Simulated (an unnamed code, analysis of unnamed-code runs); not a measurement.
# RbIO3 (R3m), nudged elastic band: V_O hop (3.2 Å) (q = +2), part 3 of 4

Aim: the barrier of one jump in RbIO3 (R3m) at charge +2: V_O hop (3.2 Å). The model is a cell of 40 host atoms with 1 O taken out; O is the atom that moves.

unnamed code; plane-wave PAW DFT, PBEsol; nudged elastic band between two relaxed defect structures at fixed charge in a uniform background.

So far. Step 2 (Relaxation of the start point, charge +2): Among the atoms that came to bonding distance: O37–I36 2.00 Å (from 2.67). Step 3 (Relaxation of the end point, charge +2): Among the atoms that came to bonding distance: O33–I31 2.00 Å (from 2.67).

## 4. Nudged elastic band, charge +2

3 movable images are laid between the ends on a pair-potential path, which keeps atoms from colliding in the first guess. Each image feels the true force across the path and a spring force along it. The highest image is set to climb to the top of the path.

This step: plane-wave PAW DFT, PBEsol; nudged elastic band between two relaxed defect structures at fixed charge in a uniform background.

Input file qp2.neb/input.yaml:

```yaml
crystal:
  lattice:
    - [6.3097454, 3.64293324, 5.22176751]
    - [-6.3097454, 3.64293324, 5.22176751]
    - [0.0, -7.28586638, 5.22176758]
  atoms:
    - { symbol: Rb, position: [0.24494757, 0.25739737, 0.24522777] }
    - { symbol: I, position: [-0.00118711, 0.00395226, -0.00101207] }
    - { symbol: O, position: [0.01847042, 0.29803948, 0.01865272] }
    - { symbol: O, position: [0.01103953, 0.01934538, 0.29910254] }
    - { symbol: O, position: [0.2988831, 0.01938805, 0.01130543] }
    - { symbol: Rb, position: [0.24494606, 0.26034407, 0.76653331] }
    - { symbol: I, position: [-0.01023688, 0.00251711, 0.50191144] }
    - { symbol: O, position: [0.02590469, 0.30048067, 0.51885843] }
    - { symbol: O, position: [0.01677618, 0.02260084, 0.79563624] }
    - { symbol: O, position: [0.30878586, -0.00557453, 0.52648188] }
    - { symbol: Rb, position: [0.24421998, 0.76017412, 0.24441625] }
    - { symbol: I, position: [-0.000228, 0.50168098, -2.318e-05] }
    - { symbol: O, position: [0.01552064, 0.79995228, 0.01570985] }
    - { symbol: O, position: [0.01185075, 0.52145973, 0.2988002] }
    - { symbol: O, position: [0.29859422, 0.52145967, 0.01213542] }
    - { symbol: Rb, position: [0.24038683, 0.76062246, 0.76868961] }
    - { symbol: I, position: [-0.00670948, 0.50173285, 0.5015582] }
    - { symbol: O, position: [0.00108634, 0.79940601, 0.52154591] }
    - { symbol: O, position: [0.01747878, 0.51858175, 0.79650716] }
    - { symbol: O, position: [0.3109241, 0.53312395, 0.52839451] }
    - { symbol: Rb, position: [0.76638751, 0.26032739, 0.24514047] }
    - { symbol: I, position: [0.50168774, 0.00256258, -0.01002945] }
    - { symbol: O, position: [0.5186642, 0.30048517, 0.02633639] }
    - { symbol: O, position: [0.52636563, -0.00590868, 0.30899494] }
    - { symbol: O, position: [0.79546114, 0.02260777, 0.01696529] }
    - { symbol: Rb, position: [0.77056828, 0.26076786, 0.7707913] }
    - { symbol: I, position: [0.5099506, -0.01745263, 0.51017008] }
    - { symbol: O, position: [0.52074064, 0.02983493, 0.78585963] }
    - { symbol: O, position: [0.78563962, 0.02967694, 0.52100362] }
    - { symbol: Rb, position: [0.7684939, 0.76069642, 0.2405585] }
    - { symbol: I, position: [0.50134882, 0.50171226, -0.00642807] }
    - { symbol: O, position: [0.5213168, 0.79944859, 0.00119216] }
    - { symbol: O, position: [0.5279979, 0.533323, 0.31120699] }
    - { symbol: O, position: [0.79629914, 0.51855492, 0.01770062] }
    - { symbol: Rb, position: [0.77475918, 0.75806287, 0.77502186] }
    - { symbol: I, position: [0.51177436, 0.54530446, 0.51207315] }
    - { symbol: O, position: [0.54150819, 0.76385073, 0.54222143] }
    - { symbol: O, position: [0.52172121, 0.50438704, 0.78809337] }
    - { symbol: O, position: [0.78780743, 0.50454425, 0.52195482] }
total_charge: 2
basis:
  ecutwfc: 420
  xc_grid: 2
hamiltonian:
  xc: pbesol
kpoints:
  mp_grid: { grid: [1, 1, 1], shift: [0.25, 0.25, 0.25] }
scf:
  occupations: { method: fixed }
  max_iter: 80
output:
  forces: true
neb:
  images: 3
  f_tol: 0.05
  climbing: true
  initial_path: idpp
  max_iterations: 45
  order_check: false
  final_atoms:
    - { symbol: Rb, position: [0.24421037, 0.2463587, 0.25539419] }
    - { symbol: I, position: [-0.00030865, 0.00195203, -0.00296683] }
[... 3 atom lines left out ...]
    - { symbol: Rb, position: [0.24499725, 0.24741935, 0.75238102] }
[... 8 atom lines left out ...]
    - { symbol: O, position: [0.31085274, 0.53043156, 0.02831497] }
[... 4 atom lines left out ...]
    - { symbol: O, position: [0.30886048, 0.52875089, 0.49251564] }
[... 2 atom lines left out ...]
    - { symbol: O, position: [0.52792928, 0.31317797, 0.02961725] }
[... 2 atom lines left out ...]
    - { symbol: Rb, position: [0.76623847, 0.24742708, 0.75546864] }
[... 1 atom line left out ...]
    - { symbol: O, position: [0.5185539, 0.02792117, 0.79579238] }
[... 2 atom lines left out ...]
    - { symbol: I, position: [0.51168976, 0.51409394, 0.0410294] }
[... 1 atom line left out ...]
    - { symbol: O, position: [0.54031292, 0.54430142, 0.25961713] }
[... 2 atom lines left out ...]
    - { symbol: I, position: [0.50997454, 0.512394, 0.47876207] }
    - { symbol: O, position: [0.52094405, 0.78788765, 0.52454101] }
    - { symbol: O, position: [0.52637007, 0.31122854, 0.49140016] }
    - { symbol: O, position: [0.78562134, 0.52327428, 0.52412791] }
```

On the command line:

```sh
dft run input.yaml --threads 4 --pin off --max-ram 7536MiB --backend cpu --events-out ev --progress --plain --runs-dir out
```

Numbers of over 12 decimals in the logs are rounded to 6 here.

The log of the run:

```text
[...]
Warning: neb: disabling space-group detection — the band's intermediate images generally break the endpoint symmetry, so the full k-mesh is solved, and no spatial operation symmetrises the density, except that a semilocal band can use its path's symmetry [...]
[...]
parallel-image band execution: 3 concurrent image workers
NEB image 0
Crystal: 39 atoms, lattice volume = 720.165 Å³
Basis set: ecut = 420 eV, 14075 PW (Γ), exchange–correlation on 120×120×120 points (8 copies of the dense FFT grid, shifted against one another)
Bands: 211, of which v1, the nominal top of the filled ones, is band 172 counted from 1 (171 counted from 0)
Symmetry: 1 space group operations
k-points: 1
[...]
SCF iter   1: F=—  HF=-98086.402896 eV  |F-HF|=—  |Δ(HF+E_count)|=         —  Δρ=1.25e-2  dr2=2.06e0  ethr=1.77e-3  ⟨swp⟩=5.0  Hψ=804  notcnv=0  defer=34
[...]
SCF iter  13: F=-98085.680027 eV  HF=-98085.680027 eV  |F-HF|=8.59e-10  |Δ(HF+E_count)|=   5.42e-8  Δρ=1.22e-6  dr2=1.26e-8  ethr=2.91e-11  ⟨swp⟩=2.0  Hψ=692  notcnv=0
SCF 1 converged in 13 iterations: F = -98085.680027 eV  dr2 = 1.26e-8
[...]
NSCF: frozen V_eff on 1 k-points
NEB image 4
SCF iter   1: F=—  HF=-98086.406314 eV  |F-HF|=—  |Δ(HF+E_count)|=         —  Δρ=1.26e-2  dr2=2.07e0  ethr=1.77e-3  ⟨swp⟩=5.0  Hψ=804  notcnv=0  defer=34
[...]
SCF iter  13: F=-98085.680282 eV  HF=-98085.680282 eV  |F-HF|=1.09e-8  |Δ(HF+E_count)|=   1.01e-7  Δρ=2.43e-6  dr2=4.50e-8  ethr=2.91e-11  ⟨swp⟩=4.0  Hψ=691  notcnv=0
SCF 2 converged in 13 iterations: F = -98085.680282 eV  dr2 = 4.50e-8
[...]
NEB end point (image 0): max|allowed force component| = 1.282e-2 eV/Å (the criterion of neb.relax_end_points is 1.000e-2)
NEB end point (image 4): max|allowed force component| = 1.892e-2 eV/Å (the criterion of neb.relax_end_points is 1.000e-2)
NEB image 1
SCF iter   1: F=—  HF=-98084.766415 eV  |F-HF|=—  |Δ(HF+E_count)|=         —  Δρ=1.40e-2  dr2=2.62e0  ethr=1.77e-3  ⟨swp⟩=5.0  Hψ=799  notcnv=0  defer=37
[...]
SCF iter  15: F=-98083.933686 eV  HF=-98083.933686 eV  |F-HF|=1.64e-9  |Δ(HF+E_count)|=   5.75e-9  Δρ=1.24e-6  dr2=1.16e-8  ethr=2.91e-11  ⟨swp⟩=4.0  Hψ=613  notcnv=0
SCF 3 converged in 15 iterations: F = -98083.933686 eV  dr2 = 1.16e-8
NEB image 2
SCF iter   1: F=—  HF=-98084.809598 eV  |F-HF|=—  |Δ(HF+E_count)|=         —  Δρ=1.50e-2  dr2=3.22e0  ethr=1.77e-3  ⟨swp⟩=5.0  Hψ=801  notcnv=0  defer=35
[...]
SCF iter  14: F=-98083.842597 eV  HF=-98083.842597 eV  |F-HF|=4.18e-8  |Δ(HF+E_count)|=   1.46e-7  Δρ=3.33e-6  dr2=9.53e-8  ethr=2.91e-11  ⟨swp⟩=4.0  Hψ=690  notcnv=0
SCF 4 converged in 14 iterations: F = -98083.842597 eV  dr2 = 9.53e-8
NEB image 3
SCF iter   1: F=—  HF=-98085.776184 eV  |F-HF|=—  |Δ(HF+E_count)|=         —  Δρ=1.36e-2  dr2=2.62e0  ethr=1.77e-3  ⟨swp⟩=5.0  Hψ=803  notcnv=0  defer=34
[...]
SCF iter  14: F=-98084.897773 eV  HF=-98084.897773 eV  |F-HF|=2.84e-9  |Δ(HF+E_count)|=   9.10e-8  Δρ=1.63e-6  dr2=2.31e-8  ethr=2.91e-11  ⟨swp⟩=4.0  Hψ=689  notcnv=0
SCF 5 converged in 14 iterations: F = -98084.897773 eV  dr2 = 2.31e-8
NEB iter   1: max|band force component| = 5.735e0 eV/Å  barrier→ = 1.8374 eV  barrier← = 1.8377 eV  Δτ_max = 0.2000 Å  (69 SCF iters)
NEB image 1
[...]
SCF iter  13: F=-98084.429494 eV  HF=-98084.429494 eV  |F-HF|=4.28e-9  |Δ(HF+E_count)|=   9.75e-8  Δρ=2.89e-6  dr2=6.33e-8  ethr=2.91e-11  ⟨swp⟩=4.0  Hψ=651  notcnv=0
SCF 6 converged in 13 iterations: F = -98084.429494 eV  dr2 = 6.33e-8
NEB image 2
[...]
SCF iter  13: F=-98084.562151 eV  HF=-98084.562151 eV  |F-HF|=1.67e-8  |Δ(HF+E_count)|=   8.74e-8  Δρ=3.11e-6  dr2=7.68e-8  ethr=2.91e-11  ⟨swp⟩=4.0  Hψ=687  notcnv=0
SCF 7 converged in 13 iterations: F = -98084.562151 eV  dr2 = 7.68e-8
NEB image 3
[...]
SCF iter  12: F=-98085.231716 eV  HF=-98085.231716 eV  |F-HF|=4.94e-8  |Δ(HF+E_count)|=   7.13e-8  Δρ=2.55e-6  dr2=5.08e-8  ethr=2.91e-11  ⟨swp⟩=3.0  Hψ=808  notcnv=0
SCF 8 converged in 12 iterations: F = -98085.231716 eV  dr2 = 5.08e-8
NEB iter   2: max|band force component| = 1.384e0 eV/Å  barrier→ = 1.2505 eV  barrier← = 1.2508 eV  Δτ_max = 0.1226 Å  (38 SCF iters)
NEB image 1
[...]
SCF iter  12: F=-98084.590074 eV  HF=-98084.590074 eV  |F-HF|=1.24e-8  |Δ(HF+E_count)|=   2.04e-7  Δρ=2.23e-6  dr2=3.89e-8  ethr=2.91e-11  ⟨swp⟩=4.0  Hψ=691  notcnv=0
SCF 9 converged in 12 iterations: F = -98084.590074 eV  dr2 = 3.89e-8
NEB image 2
[...]
SCF iter  12: F=-98084.914967 eV  HF=-98084.914967 eV  |F-HF|=1.19e-8  |Δ(HF+E_count)|=   3.12e-8  Δρ=1.57e-6  dr2=1.96e-8  ethr=2.91e-11  ⟨swp⟩=3.0  Hψ=777  notcnv=0
SCF 10 converged in 12 iterations: F = -98084.914967 eV  dr2 = 1.96e-8
NEB image 3
[...]
SCF iter  12: F=-98085.428025 eV  HF=-98085.428025 eV  |F-HF|=9.26e-9  |Δ(HF+E_count)|=   5.38e-9  Δρ=1.13e-6  dr2=1.02e-8  ethr=2.91e-11  ⟨swp⟩=3.0  Hψ=756  notcnv=0
SCF 11 converged in 12 iterations: F = -98085.428025 eV  dr2 = 1.02e-8
NEB iter   3: max|band force component| = 1.276e0 eV/Å  barrier→ = 1.0900 eV  barrier← = 1.0902 eV  Δτ_max = 0.1952 Å  (36 SCF iters)
[... from here on, the SCF cycles and remarks between the steps are left out ...]
NEB iter   4: max|band force component| = 8.265e-1 eV/Å  barrier→ = 0.8431 eV  barrier← = 0.8434 eV  Δτ_max = 0.1970 Å  (36 SCF iters)
NEB iter   5: max|band force component| = 1.258e0 eV/Å  barrier→ = 0.5613 eV  barrier← = 0.5615 eV  Δτ_max = 0.0882 Å  (34 SCF iters)
NEB iter   6: max|band force component| = 1.426e0 eV/Å  barrier→ = 0.5342 eV  barrier← = 0.5344 eV  CI = image 1  Δτ_max = 0.1010 Å  (34 SCF iters)
NEB iter   7: max|band force component| = 1.278e0 eV/Å  barrier→ = 0.6114 eV  barrier← = 0.6117 eV  CI = image 1  Δτ_max = 0.1823 Å  (34 SCF iters)
NEB iter   8: max|band force component| = 3.322e0 eV/Å  barrier→ = 1.0735 eV  barrier← = 1.0738 eV  CI = image 1  Δτ_max = 0.2000 Å  (34 SCF iters)
NEB iter   9: max|band force component| = 1.266e0 eV/Å  barrier→ = 1.1045 eV  barrier← = 1.1047 eV  CI = image 1  Δτ_max = 0.1792 Å  (35 SCF iters)
NEB iter  10: max|band force component| = 4.473e-1 eV/Å  barrier→ = 0.9885 eV  barrier← = 0.9887 eV  CI = image 1  Δτ_max = 0.1360 Å  (35 SCF iters)
NEB iter  11: max|band force component| = 5.251e-1 eV/Å  barrier→ = 0.9645 eV  barrier← = 0.9647 eV  CI = image 1  Δτ_max = 0.0602 Å  (34 SCF iters)
NEB iter  12: max|band force component| = 1.263e-1 eV/Å  barrier→ = 0.9272 eV  barrier← = 0.9274 eV  CI = image 1  Δτ_max = 0.0590 Å  (30 SCF iters)
NEB iter  13: max|band force component| = 1.174e-1 eV/Å  barrier→ = 0.9210 eV  barrier← = 0.9212 eV  CI = image 1  Δτ_max = 0.0693 Å  (29 SCF iters)
NEB iter  14: max|band force component| = 6.996e-2 eV/Å  barrier→ = 0.9168 eV  barrier← = 0.9171 eV  CI = image 1  Δτ_max = 0.0695 Å  (27 SCF iters)
NEB iter  15: max|band force component| = 5.633e-2 eV/Å  barrier→ = 0.9135 eV  barrier← = 0.9137 eV  CI = image 1  Δτ_max = 0.0694 Å  (28 SCF iters)
NEB iter  16: max|band force component| = 7.452e-2 eV/Å  barrier→ = 0.9111 eV  barrier← = 0.9113 eV  CI = image 1  Δτ_max = 0.0345 Å  (29 SCF iters)
NEB iter  17: max|band force component| = 5.997e-2 eV/Å  barrier→ = 0.9094 eV  barrier← = 0.9096 eV  CI = image 1  Δτ_max = 0.0345 Å  (28 SCF iters)
NEB iter  18: max|band force component| = 5.798e-2 eV/Å  barrier→ = 0.9084 eV  barrier← = 0.9086 eV  CI = image 1  Δτ_max = 0.0345 Å  (28 SCF iters)
NEB iter  19: max|band force component| = 6.103e-2 eV/Å  barrier→ = 0.9077 eV  barrier← = 0.9080 eV  CI = image 1  Δτ_max = 0.0172 Å  (27 SCF iters)
NEB image 1
[...]
SCF iter   8: F=-98084.772828 eV  HF=-98084.772828 eV  |F-HF|=2.18e-8  |Δ(HF+E_count)|=   1.03e-7  Δρ=2.78e-6  dr2=5.80e-8  ethr=2.91e-11  ⟨swp⟩=3.0  Hψ=807  notcnv=0
SCF 60 converged in 8 iterations: F = -98084.772828 eV  dr2 = 5.80e-8
NEB image 2
[...]
SCF iter   8: F=-98085.578685 eV  HF=-98085.578685 eV  |F-HF|=2.26e-8  |Δ(HF+E_count)|=   1.29e-7  Δρ=2.35e-6  dr2=4.33e-8  ethr=2.91e-11  ⟨swp⟩=3.0  Hψ=820  notcnv=0
SCF 61 converged in 8 iterations: F = -98085.578685 eV  dr2 = 4.33e-8
NEB image 3
[...]
SCF iter   8: F=-98085.425317 eV  HF=-98085.425317 eV  |F-HF|=4.55e-9  |Δ(HF+E_count)|=   1.16e-7  Δρ=3.16e-6  dr2=8.02e-8  ethr=2.91e-11  ⟨swp⟩=3.0  Hψ=820  notcnv=0
SCF 62 converged in 8 iterations: F = -98085.425317 eV  dr2 = 8.02e-8
NEB image 2
[...]
NEB image 3
[...]
NEB image 1
[...]
the band table was solved once a step of the walk had ended and its energy, with any forces and stress, was formed, with the checks that follow a solve (1044 applications of the Hamiltonian). They found nothing against the state; [...]
NEB iter  20: max|band force component| = 3.517e-2 eV/Å  barrier→ = 0.9072 eV  barrier← = 0.9075 eV  CI = image 1  Δτ_max = 0.0000 Å  (24 SCF iters)
SCF converged after 8 iterations
Free energy (F): -98084.772828 eV
[...]
Internal energy: -98084.772828 eV  (E = F + TS)
E sigma→0 (E₀):  -98084.772828 eV
Fermi energy:    5.170725 eV
[...]
--- Forces (eV/Å), atoms counted from 1 ---
  atom   1  Rb    -0.00065281     0.00002266    -0.00003214
  atom   2  I      0.00007261    -0.00106063    -0.00327939
  [... 3 atoms left out ...]
  atom   6  Rb     0.00060975    -0.00479769    -0.00288051
  [... 13 atoms left out ...]
  atom  20  O      0.01238359     0.01401133     0.01575006
  [... 2 atoms left out ...]
  atom  23  O     -0.00211988     0.00448153     0.00337195
  [... 2 atoms left out ...]
  atom  26  Rb     0.00237075     0.00005208    -0.00195024
  [... 4 atoms left out ...]
  atom  31  I     -0.02004183     0.00604261    -0.00321045
  [... 1 atom left out ...]
  atom  33  O      0.01025579     0.00353992    -0.00413350
  [... 2 atoms left out ...]
  atom  36  I     -0.02208797    -0.03469183    -0.00183443
  atom  37  O      0.02267150    -0.00521159     0.00062896
  atom  38  O      0.00511826     0.00809330    -0.00916641
  atom  39  O      0.00836166     0.00496854     0.00563147
  max |Σ_I F_I| component: 5.98e-5 eV/Å
--- Band table (eV) ---
[...]
this run last wrote the band of iteration 20 to <dir>
--- NEB band (5 images, 20 band iterations, 669 SCF iterations) ---
  forward barrier  = 0.907199 eV
  backward barrier = 0.907454 eV
  climbing image's point = of an order that was not read
  energies are F+E_penalty+E_count in eV, relative to image 0
  image     s (Å)  Δ vs image 0  max|band force component| (eV/Å)
      0    0.0000      0.000000                                 —
  *   1    0.7464      0.907199                          3.517e-2
      2    2.2881      0.101343                          3.262e-2
      3    3.8334      0.254710                          3.116e-2
      4    5.3785     -0.000255                                 —
  climbing-image geometry (image 1):
  cell:  # Å, volume = 720.1647 Å³
    - [6.3097454, 3.64293324, 5.22176751]
    - [-6.3097454, 3.64293324, 5.22176751]
    - [0.0, -7.28586638, 5.22176758]
  atoms:
    - { symbol: Rb, position: [0.245789, 0.255596, 0.249577] }
    - { symbol: I, position: [-0.002977, 0.001326, -0.000873] }
    - { symbol: O, position: [0.016043, 0.298868, 0.019701] }
    - { symbol: O, position: [0.012014, 0.018684, 0.298648] }
    - { symbol: O, position: [0.300221, 0.014707, 0.014401] }
    - { symbol: Rb, position: [0.246684, 0.258880, 0.767289] }
    - { symbol: I, position: [-0.008556, 0.001405, 0.501585] }
    - { symbol: O, position: [0.029152, 0.298016, 0.517898] }
    - { symbol: O, position: [0.016737, 0.021033, 0.796082] }
    - { symbol: O, position: [0.308118, -0.008511, 0.524084] }
    - { symbol: Rb, position: [0.242353, 0.760387, 0.251567] }
    - { symbol: I, position: [-0.004750, 0.501861, 0.001151] }
    - { symbol: O, position: [0.013846, 0.797450, 0.015857] }
    - { symbol: O, position: [0.016444, 0.518697, 0.296000] }
    - { symbol: O, position: [0.303136, 0.528546, 0.012011] }
    - { symbol: Rb, position: [0.240552, 0.758268, 0.764080] }
    - { symbol: I, position: [-0.004433, 0.499223, 0.498918] }
    - { symbol: O, position: [0.002677, 0.797950, 0.519909] }
    - { symbol: O, position: [0.016485, 0.518337, 0.798246] }
    - { symbol: O, position: [0.305160, 0.534649, 0.512640] }
    - { symbol: Rb, position: [0.765089, 0.257972, 0.249730] }
    - { symbol: I, position: [0.502645, -0.003628, -0.005991] }
    - { symbol: O, position: [0.520919, 0.307794, 0.012716] }
    - { symbol: O, position: [0.525619, 0.013319, 0.306189] }
    - { symbol: O, position: [0.793747, 0.020941, 0.016828] }
    - { symbol: Rb, position: [0.767434, 0.260698, 0.766855] }
    - { symbol: I, position: [0.509530, -0.019515, 0.505626] }
    - { symbol: O, position: [0.521316, 0.018607, 0.790386] }
    - { symbol: O, position: [0.787618, 0.028207, 0.520863] }
    - { symbol: Rb, position: [0.769481, 0.758372, 0.248540] }
    - { symbol: I, position: [0.505071, 0.509872, 0.011176] }
    - { symbol: O, position: [0.523291, 0.792617, 0.011239] }
    - { symbol: O, position: [0.524011, 0.517995, 0.288735] }
    - { symbol: O, position: [0.790688, 0.518729, 0.016117] }
    - { symbol: Rb, position: [0.771139, 0.755690, 0.765207] }
    - { symbol: I, position: [0.507428, 0.536621, 0.510844] }
    - { symbol: O, position: [0.543966, 0.766152, 0.514520] }
    - { symbol: O, position: [0.524921, 0.516665, 0.732257] }
    - { symbol: O, position: [0.790788, 0.501823, 0.514896] }
```

It took 9.2 min on 4 threads of Arm Neoverse V2, shared host; peak memory 2.6 GiB; 27 min of CPU time.

In the SCF lines HF is the Harris–Foulkes energy and dr2 the Hartree energy of the density residual, in eV; the loop may stop once dr2 is under the threshold and the program's other checks hold. Hψ counts applications of the Hamiltonian.

The path, image by image:

| image | path (Å) | energy (eV) | O38: x, y, z (Å) |
| --- | --- | --- | --- |
| 0 | 0.000 | 0.0000 | 0.109, -2.004, 9.473 |
| 1 | 0.746 | 0.9072 | 0.052, -1.541, 9.263 |
| 2 | 2.288 | 0.1013 | 0.326, -1.434, 8.621 |
| 3 | 3.833 | 0.2547 | 0.862, -1.094, 7.710 |
| 4 | 5.378 | -0.0003 | 1.357, -0.529, 6.940 |

Numbers from this step:

| Quantity | Value |
| --- | --- |
| free energy | -98084.7728 eV |
| barrier forward | 0.9072 eV |
| barrier backward | 0.9075 eV |
| end less start | -2.55e-4 eV |
| hop length | 3.186 Å |

(Continued in part 4 of 4.)

[Logs are printed without paths, hosts, clocks, repeated set-up lines and the standing remarks that a program may print on its own settings, such as how far it seeks lower states.]

[Hosts, paths, dates, database ids (printed as entryN), source tags and the programs' standing remarks are cut or masked in the printed files.]
